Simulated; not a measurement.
In doubt: one-shot GW on d or f shells is unsure, so the values of those runs are not to be relied on.

Rows from a G0W0 calculation on FeS2 (Pa-3) (G0W0 on PBE, plane waves, PAW; 4×4×4 mesh, 872 empty bands, screening to 180 eV, plasmon pole), in eV. Spin-orbit coupling is left out.

| row | k | band | start | Σx | Σc at the solution | Vxc |
| --- | --- | --- | --- | --- | --- | --- |
| A | Γ | c2 | 14.267 | -25.356 | -3.866 | -30.198 |
| B | Γ | v2 | 12.409 | -31.329 | 3.432 | -28.636 |
| C | Γ | c1 | 13.309 | -10.478 | -3.825 | -14.298 |
| D | Γ | v1 | 12.674 | -35.519 | 6.460 | -29.843 |

Question: Work out each quasiparticle level and how far it moved.

The quasiparticle equation reads E = start + Σx + Σc(E) − Vxc.

| row | E (eV) | shift (eV) |
| --- | --- | --- |
| A | 15.242 | +0.976 |
| B | 13.148 | +0.739 |
| C | 13.304 | −0.005 |
| D | 13.458 | +0.784 |

The gap over the computed points goes from 0.60 eV to -0.15 eV.

Limits: not at the basis limit; no spin polarisation; d states lean on the start; coarse k mesh.

Cost of the run (G0W0, PBE, FeS2, 12 atoms, k-mesh 4×4×4, cutoff 420 eV, 872 empty bands, screening cutoff 180 eV, plasmon pole): 2.2 min of wall time on 1 × NVIDIA H100 80GB HBM3 (shared by up to 6 runs) with 3 threads of AMD EPYC 7R13 (Zen 3), shared host.

[Runs of the session that timed out or met a known fault of the program may be left out.]

[Cells called generated may have been cut or substituted from an entry of the Crystallography Open Database or the Materials Project.]

[Hosts, paths, dates, database ids (printed as entryN), source tags and the programs' standing remarks are cut or masked in the printed files.]
